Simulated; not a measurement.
# Optical response of a layer of MgSe (model structure), part 2 of 2

Aim: how much light one layer of MgSe (model structure) absorbs, and at which energies. The structure is a model built here, which may or may not match a known phase.

DFT, PBE, plane-wave PAW, default files, scalar-relativistic, independent-particle optical response without local fields.

So far. Step 3 (Ground state and bands): There is a gap, 3.34 eV on the path, so no carriers' term is needed. The cell is left with forces up to 0.01 eV/Å after its relaxation.

### Step 4. Spectrum

The spectrum is a sum over vertical transitions between filled and empty bands at the fixed density, so many empty bands are needed.

This step: DFT, PBE, plane-wave PAW, default files, scalar-relativistic, independent-particle optical response without local fields.

Contents of input.yaml:

```yaml
crystal:
  lattice:
    - [4.5207997666, 0.0, 0.0]
    - [0.0, 4.5207997666, 0.0]
    - [0.0, 0.0, 17.65]
  atoms:
    - { symbol: Se, position: [0.0, 0.0, 0.4248437675] }
    - { symbol: Se, position: [0.5, 0.5, 0.5751562325] }
    - { symbol: Mg, position: [0.0, 0.5, 0.5] }
    - { symbol: Mg, position: [0.5, 0.0, 0.5] }
kpoints:
  mp_grid: { grid: [6, 6, 1] }
scf:
  occupations: { method: fixed }
hamiltonian:
  xc: pbe
  pseudopotentials: { kind: paw }
output:
  optics:
    e_range: [0, 12]
    de: 0.05
    sigma: 0.1
    nscf_kmesh: { grid: [10, 10, 1] }
    bands: { spectra_wanted_up_to: 12 }
```

Launch:

```sh
dft run input.yaml --threads 4 --pin off --max-ram 8192MiB --backend cpu --events-out ev --progress --plain --runs-dir out
```

Numbers of over 12 decimals in the logs are rounded to 6 here.

The program printed:

```text
[...]
Crystal: 4 atoms, lattice volume = 360.724 Å³
Basis set: ecut = 420 eV, 7059 PW (Γ)
Bands: 32, of which v1, the nominal top of the filled ones, is band 26 counted from 1 (25 counted from 0)
Symmetry: 16 space group operations
[...]
k-points: 10 of 36
[...]
SCF iter   1: F=—  HF=-14790.230059 eV  |F-HF|=—  |Δ(HF+E_count)|=         —  Δρ=5.91e-4  dr2=2.70e-3  ethr=1.77e-3  ⟨swp⟩=5.5  Hψ=1237  notcnv=0  defer=37
[...]
SCF iter   9: F=-14790.234374 eV  HF=-14790.234374 eV  |F-HF|=2.91e-11  |Δ(HF+E_count)|=  4.00e-11  Δρ=2.86e-8  dr2=7.90e-12  ethr=1.00e-12  ⟨swp⟩=15.5  Hψ=1580  notcnv=0
SCF 1 converged in 9 iterations: F = -14790.234374 eV  dr2 = 7.90e-12
[...]
output.optics: what the bands over the 69 summed would add to eps1, eps2 and the energy-loss function is held between a lower and an upper bound (9 Lanczos steps). eps1, eps2 and their loss function (loss_summed_bands) are given on every row as the summed bands alone make them. Along an axis, on a row where the two bounds hold the loss function to about 1 % of the greater of itself and 0.5 % of |1/eps|, its cell (loss_completed) is given, with the completed eps1 and eps2 that it is formed of (a cell that is left empty reads nan in the table and null in the record). The two bounds hold it so along every axis on all 241 rows up to 12.000 eV. [rest of the remark cut]
SCF converged after 9 iterations
Free energy (F): -14790.234374 eV
[...]
Internal energy: -14790.234374 eV  (E = F + TS)
E sigma→0 (E₀):  -14790.234374 eV
Fermi energy:    -3.464963 eV
[...]
--- Band table (eV; the first three rows and the last of 10) ---
  k-point 0: bands = [... 22 lower, -4.9407, -3.8124, -3.6930, -3.6930, -0.0708, 0.6086, 0.6768, 2.7241, ... 2 higher]
  k-point 1: bands = [... 22 lower, -4.8431, -3.8858, -3.7440, -3.6203, 0.4233, 0.6724, 1.3753, 2.7556, ... 2 higher]
  k-point 2: bands = [... 22 lower, -4.5774, -3.9206, -3.9152, -3.5283, 0.7427, 1.0744, 2.8648, 2.8833, ... 2 higher]
  k-point 9: bands = [... 22 lower, -4.4694, -4.4694, -4.3361, -4.3361, 1.1460, 1.1460, 2.8471, 2.8471, ... 2 higher]
```

The job ended after 19 s (4 threads of Intel Xeon Platinum 8488C (Sapphire Rapids), shared host; peak memory 1.4 GiB; 70 s of CPU time).

This step gave:

- static polarisability along x: 1.777 Å
- onset (0.5 % absorbance, or the direct gap if higher): 3.622 eV
- strongest absorbance peak: 5.555 eV
- peak absorbance: 21.07 %
- least direct gap on the mesh: 3.622 eV
- bands summed: 69
- spectra valid up to: 16.49 eV
- program's estimate of the k-sum error in Im epsilon: 0.05 %
- electrons in the f-sum: 16.01

Absorbance of the free sheet, E ∥ x or y against photon energy; read off at these points:

```tsv
photon energy (eV)	absorbance of the free sheet, E ∥ x or y (%)
3.0	0
3.5	0.111
4.0	2.66
4.5	5.89
5.0	6.93
5.5	20.5
6.0	10.3
6.5	13.5
7.0	15.3
7.5	14.8
8.0	8.23
8.5	4.81
9.0	2.59
9.5	2.15
10.0	2.28
10.5	1.94
11.0	2.06
11.5	2.10
12.0	2.04
```

Table of Im polarisability per area, E ∥ x or y by photon energy; read off at these points:

```tsv
photon energy (eV)	Im polarisability per area, E ∥ x or y (Å)
3.250	0
3.500	0.0500
3.750	1.11
4.000	1.07
4.250	1.56
4.500	2.19
4.750	2.08
5.000	2.35
5.250	5.82
5.500	7.47
5.550	7.69
5.750	4.81
6.000	3.02
6.250	2.76
6.500	3.80
6.750	3.65
6.950	4.16
7.000	4.10
7.250	3.73
7.500	3.67
7.750	2.55
8.000	1.77
8.250	1.40
8.500	0.938
8.750	0.539
9.000	0.464
9.250	0.423
9.500	0.363
9.750	0.306
10.000	0.367
10.250	0.406
10.500	0.297
10.750	0.365
11.000	0.301
11.250	0.254
11.500	0.293
11.750	0.307
12.000	0.273
```

Table of Re polarisability per area, E ∥ x or y by photon energy:

photon energy (eV), Re polarisability per area, E ∥ x or y (Å) and a bar from the least value:
```
     0.00       1.78 ################
     0.25       1.78 ################
     0.50       1.79 ################
     0.75       1.81 ################
     1.00       1.83 ################
     1.25       1.86 ################
     1.50       1.91 #################
     1.75       1.96 #################
     2.00       2.03 #################
     2.25       2.11 #################
     2.50       2.22 ##################
     2.75       2.35 ##################
     3.00       2.54 ###################
     3.25       2.81 ####################
     3.50       3.41 ######################
     3.75       3.51 ######################
     4.00       3.37 ######################
     4.25       3.94 ########################
     4.50       3.45 ######################
     4.75       3.52 ######################
     5.00       4.35 #########################
     5.25       5.69 ##############################
     5.50       1.73 ################
     5.75      -1.63 ####
     6.00      -0.74 #######
     6.25       0.56 ############
     6.50       0.15 ##########
     6.75       0.03 ##########
     7.00      -0.76 #######
     7.25      -1.46 #####
     7.50      -1.96 ###
     7.75      -2.74 
     8.00      -2.37 #
     8.25      -2.39 #
     8.50      -2.12 ##
     8.75      -1.86 ###
     9.00      -1.47 #####
     9.25      -1.32 #####
     9.50      -1.19 ######
     9.75      -1.01 ######
    10.00      -0.85 #######
    10.25      -0.88 #######
    10.50      -0.80 #######
    10.75      -0.71 #######
    11.00      -0.71 #######
    11.25      -0.66 #######
    11.50      -0.59 ########
    11.75      -0.53 ########
    12.00      -0.51 ########
```

### Step 5. Static response with local fields

Perturbation theory gives the static response with local fields and the functional's kernel, and it needs no empty bands.

This step: DFT, PBE, plane-wave PAW, default files, scalar-relativistic, static field response by perturbation theory with local fields.

input.yaml, the sections that differ from step 4:

```yaml
crystal:
  lattice:
    - [4.5207997666, 0.0, 0.0]
    - [0.0, 4.5207997666, 0.0]
    - [0.0, 0.0, 17.65]
  atoms:
    - { symbol: Se, position: [0.0, 0.0, 0.4248437675] }
    - { symbol: Se, position: [0.5, 0.5, 0.5751562325] }
    - { symbol: Mg, position: [0.0, 0.5, 0.5] }
    - { symbol: Mg, position: [0.5, 0.0, 0.5] }
  periodic: [true, true, false]
dielectric: {}
# kpoints, scf, hamiltonian: as in step 4
# output: removed
```

The program printed:

```text
[...]
Warning: crystal.symmetry: narrowed to the stabiliser of the run's FFT grids — unitary ops 16 → 8. A dielectric: run reduces its k-points by its symmetry operations and, unless it solves one direction alone, fills in the field directions that it does not solve by them, which is exact only for operations that map its FFT grids onto themselves: under any other, a row that it fills in would bear another direction's share of the grids' error, or an atom's Born charges a like atom's. Excluded: 8 operations. The run can therefore solve more perturbations, solve them on more k-points, or both, and cost more. [rest of the remark cut]
[...]
Crystal: 4 atoms, lattice volume = 594.858 Å³
Basis set: ecut = 420 eV, 11657 PW (Γ), exchange–correlation on 64×64×400 points (8 copies of the dense FFT grid, shifted against one another)
Bands: 32, of which v1, the nominal top of the filled ones, is band 26 counted from 1 (25 counted from 0)
Symmetry: 16 space group operations
k-points: 16 of 36 (irreducible under 2 space group operations, time reversal used)
[...]
SCF iter   1: F=—  HF=-14790.232281 eV  |F-HF|=—  |Δ(HF+E_count)|=         —  Δρ=4.36e-4  dr2=2.08e-3  ethr=1.77e-3  ⟨swp⟩=7.2  Hψ=2196  notcnv=0  defer=63
[...]
SCF iter   8: F=-14790.234372 eV  HF=-14790.234372 eV  |F-HF|=6.53e-10  |Δ(HF+E_count)|=   3.80e-9  Δρ=6.58e-8  dr2=3.17e-11  ethr=1.00e-12  ⟨swp⟩=27.9  Hψ=3771  notcnv=0
SCF 1 converged in 8 iterations: F = -14790.234372 eV  dr2 = 3.17e-11
[...]
DFPT response loops at Γ: preconditioner auto → none (the input reference at scf.mixing.eps_inf says where Resta's filter doesn't serve); β = 0.50; Broyden in place of MSR1
── the response to a field inside a basis, on 6×6×1 k-points: an SCF that follows is theirs, and a resumed run solves both again ──
Bands: 27, of which v1, the nominal top of the filled ones, is band 26 counted from 1 (25 counted from 0)
k-points: 6 of 36 (irreducible under 8 space group operations)
[...]
Eigensolver: Dense (6 Hₖ)
SCF iter   1: F=—  HF=-14790.223665 eV  |F-HF|=—  |Δ(HF+E_count)|=         —  Δρ=3.20e-5  dr2=2.01e-6  ethr=1.00e-1
[...]
SCF iter   3: F=-14790.223670 eV  HF=-14790.223670 eV  |F-HF|=2.21e-9  |Δ(HF+E_count)|=   1.35e-6  Δρ=1.43e-6  dr2=1.12e-8  ethr=1.02e-9
SCF 1 converged in 3 iterations: F = -14790.223670 eV  dr2 = 1.12e-8
[...]
SCF converged after 8 iterations
Free energy (F): -14790.234372 eV
[...]
Internal energy: -14790.234372 eV  (E = F + TS)
E sigma→0 (E₀):  -14790.234372 eV
Fermi energy:    -6.589195 eV
[...]
--- Band table (eV; the first three rows and the last of 16) ---
  k-point 0: bands = [... 22 lower, -8.0649, -6.9366, -6.8172, -6.8172, -3.1949, -2.5157, -2.4473, -0.4543 (-0.4571°), ... 2 higher]
  k-point 1: bands = [... 22 lower, -7.9673, -7.0100, -6.8682, -6.7445, -2.7008, -2.4518, -1.7489 (-1.7489°), -0.4004 (-0.4016°), ... 2 higher]
  k-point 2: bands = [... 22 lower, -7.7016, -7.0448, -7.0394, -6.6526, -2.3815, -2.0498, -0.2623, -0.2355, ... 2 higher]
  k-point 15: bands = [... 22 lower, -7.5936, -7.5936, -7.4604, -7.4604, -1.9782, -1.9782, -0.2772, -0.2772, ... 2 higher]
  ° read free of the cell's end (the report's vacuum.weakly_bound_levels)
--- Dielectric response (ions clamped): 3 representative field directions + reference, inside a basis on a mesh of 36 k-points (Σ response iterations 15) ---
  ε∞ (high-frequency dielectric tensor):
        1.658134     0.000000     0.000000
        0.000000     1.658134     0.000000
        0.000000     0.000000     1.143442
  α∞ (the layer's polarisability for a field applied outside it; Å, Gaussian; ε∞ is over the cell's 29.106 Å):
        1.524360     0.000000     0.000000
        0.000000     1.524360     0.000000
        0.000000     0.000000     0.332238
  Born effective charges Z* (e; rows j = field, columns β = displacement):
    site 0:
        -2.07348   -0.00000    0.00000
        -0.00000   -2.07348   -0.00000
         0.00000    0.00000   -0.23147
    site 1:
        -2.07348   -0.00000   -0.00000
        -0.00000   -2.07348    0.00000
        -0.00000   -0.00000   -0.23147
    site 2:
         2.07348    0.00000    0.00000
         0.00000    2.07348   -0.00000
        -0.00000    0.00000    0.23147
    site 3:
         2.07348    0.00000    0.00000
         0.00000    2.07348    0.00000
         0.00000    0.00000    0.23147
  Z* charge neutrality: 3.480e-3 e pre-enforcement
  solved inside a basis spanned on kpoints, on 6×6×1 k-points, its susceptibility summed on 10×10×1: ε∞ is read to err by 2.7e-3, Z* by 1.9e-2 e (field_mesh: kpoints solves on kpoints); Z* is corrected for what the basis lacks
```

Elapsed: 38 s, on 4 threads; peak memory 2.1 GiB; 2.3 min of CPU time.

Read-outs, printed or worked out from the files:

| Item | Value |
| --- | --- |
| static polarisability along x | 1.524 Å |

Polarisability per area with local fields (Å):

```
1.52 0.00 0.00
0.00 1.52 0.00
0.00 0.00 0.33
```

Diagonal elements. Born, by row:

```tsv
atom	Z*xx (e)	Z*yy (e)	Z*zz (e)
Se1	-2.073	-2.073	-0.231
Se2	-2.073	-2.073	-0.231
Mg3	2.073	2.073	0.231
Mg4	2.073	2.073	0.231
```

The principal values of the polarisability per area with local fields are 0.33, 1.52 and 1.52 Å.

### Step 6. What came out

* gap on the path: 3.34 eV
* least direct gap on the path: 3.62 eV
* static polarisability along x: 1.78 Å
* onset (0.5 % absorbance, or the direct gap if higher): 3.62 eV
* strongest absorbance peak: 5.55 eV
* peak absorbance: 21.1 %
* static polarisability along x (static response with local fields): 1.52 Å

What this shows: At this level (PBE, independent particles) the MgSe sheet has a static in-plane polarisability of 1.78 Å (1.52 Å with local fields) and absorbs 0.0 % of green light at normal incidence. The gap is indirect (3.34 eV), so absorption without phonons can begin only at the direct gap of 3.62 eV. Lines 0.1 eV wide carry a tail of absorption under the direct gap, past the threshold already at 3.56 eV. In the base run the highest peak of the absorbance is 21.1 % of normally incident light, at 5.55 eV (E ∥ x, up to 12 eV). With local fields and the functional's kernel the static response is 1.52 against 1.78 for independent particles (-14 %). In the base spectrum excitons and phonon-assisted transitions are missing, and so are local fields; PBE gaps are as a rule too small, which pulls the onset down and the polarisability up. In the base run ε includes the program's bounded estimate of what the bands above those summed add. In the base run the cell is 17.6 Å high, and the in-plane polarisability is (ε − 1) times that height over 4π; a run in another cell uses its own height.

[Logs are printed without paths, hosts, clocks, repeated set-up lines and the standing remarks that a program may print on its own settings, such as how far it seeks lower states.]

[Hosts, paths, dates, database ids (printed as entryN), source tags and the programs' standing remarks are cut or masked in the printed files.]
